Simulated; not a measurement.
# Optical response of PbO2 (Plattnerite), part 2 of 2

Aim: the dielectric function of PbO2 (Plattnerite), and the optical constants that follow from it.

DFT, PBE, plane-wave PAW, default files, scalar-relativistic, independent-particle optical response without local fields.

So far. Step 2 (Ground state and bands): The gap, 0.07 eV, is so small that the occupations stay smeared, and the carriers that the smearing makes get a Drude term. The cell is left with a pressure of 8.9 GPa and forces up to 0.06 eV/Å, as it stands unrelaxed at this level.

### 3. Spectrum

The spectrum is a sum over vertical transitions between filled and empty bands at the fixed density, so many empty bands are needed.

This step: DFT, PBE, plane-wave PAW, default files, scalar-relativistic, independent-particle optical response without local fields.

Contents of input.yaml:

```yaml
crystal:
  lattice:
    - [4.9577, 0.0, 0.0]
    - [0.0, 4.9577, 0.0]
    - [0.0, 0.0, 3.3879]
  atoms:
    - { symbol: Pb, position: [0.5, 0.5, 0.5] }
    - { symbol: Pb, position: [0.0, 0.0, 0.0] }
    - { symbol: O, position: [0.8072, 0.1928, 0.5] }
    - { symbol: O, position: [0.6928, 0.6928, 0.0] }
    - { symbol: O, position: [0.1928, 0.8072, 0.5] }
    - { symbol: O, position: [0.3072, 0.3072, 0.0] }
kpoints:
  mp_grid: { grid: [5, 5, 7] }
scf:
  occupations: { method: fermi_dirac, width: 0.05 }
hamiltonian:
  xc: pbe
  pseudopotentials: { kind: paw }
output:
  optics:
    e_range: [0, 20]
    de: 0.05
    sigma: 0.1
    drude_damping: 0.05
    nscf_kmesh: { grid: [4, 4, 6] }
    bands: { spectra_wanted_up_to: 20 }
```

On the command line:

```console
dft run input.yaml --threads 4 --pin off --max-ram 8192MiB --backend cpu --events-out ev --progress --plain --runs-dir out
```

Numbers of over 12 decimals in the logs are rounded to 6 here.

Log:

```text
[...]
Crystal: 6 atoms, lattice volume = 83.270 Å³
Basis set: ecut = 420 eV, 1623 PW (Γ)
Bands: 32, of which v1, the nominal top of the filled ones, is band 26 counted from 1 (25 counted from 0)
Symmetry: 16 space group operations
[...]
k-points: 24 of 175
[...]
SCF iter   1: F=—  HF=-26077.317510 eV  |F-HF|=—  |Δ(HF+E_count)|=         —  Δρ=3.33e-3  dr2=6.44e-3  ethr=1.77e-3  ⟨swp⟩=6.4  Hψ=3486  notcnv=0  defer=2
[...]
SCF iter   9: F=-26077.318269 eV  HF=-26077.318269 eV  |F-HF|=1.82e-11  |Δ(HF+E_count)|=  1.02e-10  Δρ=7.86e-8  dr2=4.10e-12  ethr=1.00e-12  ⟨swp⟩=8.5  Hψ=2749  notcnv=0
SCF 1 converged in 9 iterations: F = -26077.318269 eV  dr2 = 4.10e-12
[...]
NSCF: frozen V_eff on 24 k-points
output.optics: what the bands over the 71 summed would add to eps1, eps2 and the energy-loss function is held between a lower and an upper bound (8 Lanczos steps). eps1, eps2 and their loss function (loss_summed_bands) are given on every row as the summed bands alone make them. Along an axis, on a row where the two bounds hold the loss function to about 1 % of the greater of itself and 0.5 % of |1/eps|, its cell (loss_completed) is given, with the completed eps1 and eps2 that it is formed of (a cell that is left empty reads nan in the table and null in the record). The two bounds hold it so along every axis on all 400 rows up to 20.000 eV. [rest of the remark cut]
SCF converged after 9 iterations
Free energy (F): -26077.318269 eV
[...]
Internal energy: -26077.316301 eV  (E = F + TS)
E sigma→0 (E₀):  -26077.317285 eV
Entropy (-TS):   -0.001967 eV (-0.328 meV/atom)
Fermi energy:    8.282181 eV
[...]
--- Band table (eV; the first three rows and the last of 24) ---
  k-point 0: bands = [... 22 lower, 7.5933, 7.6310, 7.6310, 7.6372, 8.2790, 12.6539, 14.1939, 14.1939, ... 2 higher]
  k-point 1: bands = [... 22 lower, 6.9583, 7.6871, 7.6871, 8.1446, 8.8086, 12.7981, 14.9145, 14.9145, ... 2 higher]
  k-point 2: bands = [... 22 lower, 6.4336, 7.6049, 7.6049, 7.7845, 10.4540, 12.8747, 16.3951, 16.3951, ... 2 higher]
  k-point 23: bands = [... 22 lower, 7.4859, 7.5109, 7.6340, 7.6485, 11.3456, 11.4416, 16.3225, 16.8235, ... 2 higher]
```

It took 38 s on 4 threads of Arm Neoverse V1, shared host; peak memory 1.1 GiB; 2.5 min of CPU time.

This step gave:

```
main peak of the optical conductivity above 1 eV, first axis : 13.75 eV
Drude plasma energy, first axis                              : 0.9563 eV
bands summed                                                 : 71
spectra valid up to                                          : 32.46 eV
program's estimate of the k-sum error in Im epsilon          : 0.12 %
electrons in the f-sum                                       : 39.15
```

The Im ε has structure finer than the step of the table below, so its rows give means over 0.5 eV, whole bins alone (the curve runs from 0.3 to 20 eV). Peaks (eV: height): E ∥ x or y 0.90: 3.82, 4.20: 7.78, 7.75: 4.19, 12.95: 3.19; E ∥ z 5.55: 5.20, 7.35: 10.9, 12.15: 3.34.

Im ε against photon energy; means over each step:

| photon energy (eV) | E ∥ x or y | E ∥ z |
| --- | --- | --- |
| 1.0 | 3.67 | 1.69 |
| 1.5 | 3.19 | 3.06 |
| 2.0 | 2.77 | 3.48 |
| 2.5 | 2.47 | 3.61 |
| 3.0 | 2.39 | 3.67 |
| 3.5 | 3.57 | 4.03 |
| 4.0 | 6.42 | 4.99 |
| 4.5 | 6.65 | 4.89 |
| 5.0 | 3.80 | 4.86 |
| 5.5 | 2.76 | 4.93 |
| 6.0 | 2.72 | 3.77 |
| 6.5 | 2.54 | 4.09 |
| 7.0 | 3.08 | 7.55 |
| 7.5 | 3.19 | 9.50 |
| 8.0 | 3.49 | 5.61 |
| 8.5 | 3.60 | 4.36 |
| 9.0 | 2.65 | 3.02 |
| 9.5 | 2.01 | 2.12 |
| 10.0 | 2.17 | 1.55 |
| 10.5 | 2.16 | 1.58 |
| 11.0 | 2.04 | 1.91 |
| 11.5 | 1.79 | 2.30 |
| 12.0 | 1.85 | 2.85 |
| 12.5 | 2.34 | 2.38 |
| 13.0 | 3.02 | 1.69 |
| 13.5 | 2.95 | 1.49 |
| 14.0 | 2.73 | 1.86 |
| 14.5 | 2.26 | 1.73 |
| 15.0 | 2.04 | 1.67 |
| 15.5 | 1.89 | 1.80 |
| 16.0 | 1.87 | 1.73 |
| 16.5 | 1.64 | 1.61 |
| 17.0 | 1.29 | 1.23 |
| 17.5 | 1.07 | 1.13 |
| 18.0 | 1.04 | 1.00 |
| 18.5 | 1.01 | 0.918 |
| 19.0 | 0.889 | 0.785 |
| 19.5 | 0.829 | 0.550 |

The Re ε by photon energy:

```
photon energy (eV)  E ∥ x or y    E ∥ z
               0.5        4.91     3.53
               1.0        6.24     7.49
               1.5        5.65     8.02
               2.0        5.32     7.09
               2.5        5.41     6.56
               3.0        5.88     6.31
               3.5        7.34     6.38
               4.0        6.69     5.74
               4.5        2.37     4.76
               5.0       0.898     4.33
               5.5        2.17     3.75
               6.0        2.53     3.68
               6.5        2.54     5.40
               7.0        2.89     5.92
               7.5        2.62   -0.564
               8.0        1.83    -1.27
               8.5        1.66    -1.16
               9.0       0.680    -1.23
               9.5        1.27   -0.663
              10.0        1.59   0.0705
              10.5        1.31    0.677
              11.0        1.31    0.967
              11.5        1.56     1.15
              12.0        1.86     1.30
              12.5        2.42   -0.374
              13.0        1.52  -0.0229
              13.5        1.24    0.905
              14.0       0.359    0.592
              14.5       0.305    0.616
              15.0       0.487    0.549
              15.5       0.266    0.543
              16.0       0.310    0.243
              16.5       0.116    0.207
              17.0       0.134   0.0809
              17.5       0.318    0.286
              18.0       0.450    0.192
              18.5       0.423    0.351
              19.0       0.482    0.221
              19.5       0.559    0.385
              20.0       0.639    0.649
```

The reflectivity at normal incidence has structure finer than the step of the table below, so its rows give means over 0.5 eV, whole bins alone (the curve runs from 0.3 to 20 eV). Peaks (eV: height): E ∥ x or y 0.80: 23.9, 4.25: 31.8, 7.80: 21.1, 8.70: 21.6, 13.90: 20.5, 16.60: 17.3; E ∥ z 3.80: 25.3, 7.55: 44.7, 12.45: 25.8, 16.80: 19.0.

Reflectivity at normal incidence against photon energy; means over each step:

```
photon energy (eV)  E ∥ x or y (%)  E ∥ z (%)
               1.0            22.8       22.3
               1.5            20.6       24.8
               2.0            19.1       23.8
               2.5            18.7       23.1
               3.0            19.6       22.8
               3.5            24.0       23.7
               4.0            28.9       25.0
               4.5            30.5       23.8
               5.0            22.3       23.5
               5.5            14.6       23.5
               6.0            14.3       19.5
               6.5            13.5       22.1
               7.0            16.1       31.0
               7.5            16.5       42.2
               8.0            18.4       38.8
               8.5            19.9       36.7
               9.0            17.4       36.2
               9.5            11.3       29.1
              10.0            11.6       17.5
              10.5            11.9       10.5
              11.0            11.1       10.9
              11.5            9.24       13.3
              12.0            9.48       17.2
              12.5            12.3       22.6
              13.0            16.6       17.9
              13.5            17.3       9.48
              14.0            19.5       13.4
              14.5            17.6       12.5
              15.0            15.5       12.3
              15.5            15.7       13.3
              16.0            15.7       15.3
              16.5            17.0       16.1
              17.0            15.3       16.2
              17.5            11.4       12.4
              18.0            8.97       12.6
              18.5            8.96       10.2
              19.0            7.38       10.9
              19.5            6.18       6.54
```

Values under 1 per cm are given as 1. Absorption coefficient against photon energy:

```
photon energy (eV)  E ∥ x or y (1/cm)  E ∥ z (1/cm)
             0.500              17640         14516
             1.000              73261         31562
             1.500              98392         86103
             2.000              1.2e5         1.3e5
             2.500              1.3e5         1.7e5
             3.000              1.5e5         2.1e5
             3.500              2.1e5         2.7e5
             4.000              4.6e5         3.9e5
             4.500              6.9e5         4.6e5
             5.000              6.0e5         5.3e5
             5.500              4.6e5         6.4e5
             6.000              4.6e5         5.3e5
             6.500              4.6e5         4.9e5
             7.000              6.0e5         9.3e5
             7.500              6.1e5         1.8e6
             8.000              7.8e5         1.5e6
             8.500              9.4e5         1.5e6
             9.000              9.1e5         1.4e6
             9.500              7.1e5         1.2e6
            10.000              7.6e5         8.5e5
            10.500              8.0e5         7.6e5
            11.000              8.4e5         8.4e5
            11.500              7.5e5         9.8e5
            12.000              7.5e5         1.1e6
            12.500              8.6e5         1.5e6
            13.000              1.3e6         1.2e6
            13.500              1.4e6         8.1e5
            14.000              1.5e6         1.2e6
            14.500              1.5e6         1.1e6
            15.000              1.4e6         1.2e6
            15.500              1.4e6         1.3e6
            16.000              1.5e6         1.4e6
            16.500              1.5e6         1.4e6
            17.000              1.3e6         1.3e6
            17.500              1.1e6         1.2e6
            18.000              1.1e6         1.2e6
            18.500              1.0e6         1.0e6
            19.000              9.9e5         1.1e6
            19.500              9.4e5         7.5e5
            20.000              8.2e5         6.2e5
```

Refractive index n and extinction k against photon energy:

```csv
photon energy (eV),"n, E ∥ x or y","k, E ∥ x or y","n, E ∥ z","k, E ∥ z"
1,2.60,0.723,2.75,0.311
2,2.38,0.581,2.74,0.633
3,2.47,0.479,2.61,0.702
4,2.82,1.14,2.58,0.958
5,1.52,1.18,2.33,1.04
6,1.76,0.752,2.11,0.867
7,1.90,0.847,2.76,1.31
8,1.66,0.967,1.48,1.86
9,1.30,1.00,0.994,1.49
10,1.47,0.746,0.884,0.843
11,1.37,0.752,1.24,0.750
12,1.50,0.617,1.48,0.944
13,1.58,0.997,0.912,0.924
14,1.24,1.09,1.12,0.819
15,1.15,0.908,1.07,0.776
16,1.07,0.913,0.996,0.866
17,0.846,0.763,0.797,0.745
18,0.886,0.578,0.770,0.633
19,0.865,0.516,0.731,0.560
20,0.895,0.402,0.862,0.306
```

Optical constants at common wavelengths, from n + ik = √ε:

| wavelength (nm) | n xy | k xy | R (%) xy | 1/α xy | n z | k z | R (%) z | 1/α z |
| --- | --- | --- | --- | --- | --- | --- | --- | --- |
| 1550 | 2.71 | 0.687 | 23.9 | 180 nm | 2.64 | 0.269 | 20.7 | 459 nm |
| 1064 | 2.53 | 0.694 | 21.8 | 122 nm | 2.83 | 0.331 | 23.4 | 256 nm |
| 633 | 2.38 | 0.588 | 19.1 | 86 nm | 2.74 | 0.627 | 23.8 | 80 nm |
| 532 | 2.37 | 0.534 | 18.6 | 79 nm | 2.68 | 0.672 | 23.4 | 63 nm |
| 450 | 2.41 | 0.493 | 18.8 | 73 nm | 2.62 | 0.692 | 22.9 | 52 nm |
| 365 | 2.68 | 0.527 | 22.4 | 55 nm | 2.62 | 0.732 | 23.2 | 40 nm |
| 193 | 1.72 | 0.728 | 13.2 | 21 nm | 2.33 | 0.756 | 20.0 | 20 nm |

A polished face would reflect 20 % of daylight and look grey (CIE x = 0.315, y = 0.329 under D65).

### 4. What came out

```
gap on the path                                              : 0.0664 eV
least direct gap on the path                                 : 0.116 eV
main peak of the optical conductivity above 1 eV, first axis : 13.8 eV
Drude plasma energy, first axis                              : 0.956 eV
```

**Reading.** At this level (PBE, independent particles) PbO2 is a semimetal or has a tiny gap, with few carriers whose number hangs on mesh and smearing, and a Drude plasma energy of 1.0 eV along x, 1.0 eV along y and 1.1 eV along z; it reflects 19 % at 550 nm for E ∥ x. Along x the bare Drude plasma energy is 1.0 eV; Re ε first rises through zero at 0.37 eV, far lower, because interband transitions screen the carriers. A polished face would reflect 20 % of daylight and look grey (CIE x = 0.315, y = 0.329 under D65). In the base run ε includes the program's bounded estimate of what the bands above those summed add. The carriers' damping of 0.05 eV is typed, not computed; at 0.8 eV the carriers give 2 % of Im ε along the first axis; the rest comes from the sum over bands, which at low energy also holds close bands and the noise of the mesh. Spin-orbit coupling is left out although heavy atoms are present. The gap is so small that the smearing puts carriers across it; at a true gap they would be absent, and excitons are missing too. The Fermi-Dirac width of 0.05 eV acts as an electron temperature of 580 K in the carriers' term.

[Logs are printed without paths, hosts, clocks, repeated set-up lines and the standing remarks that a program may print on its own settings, such as how far it seeks lower states.]

[Hosts, paths, dates, database ids (printed as entryN), source tags and the programs' standing remarks are cut or masked in the printed files.]
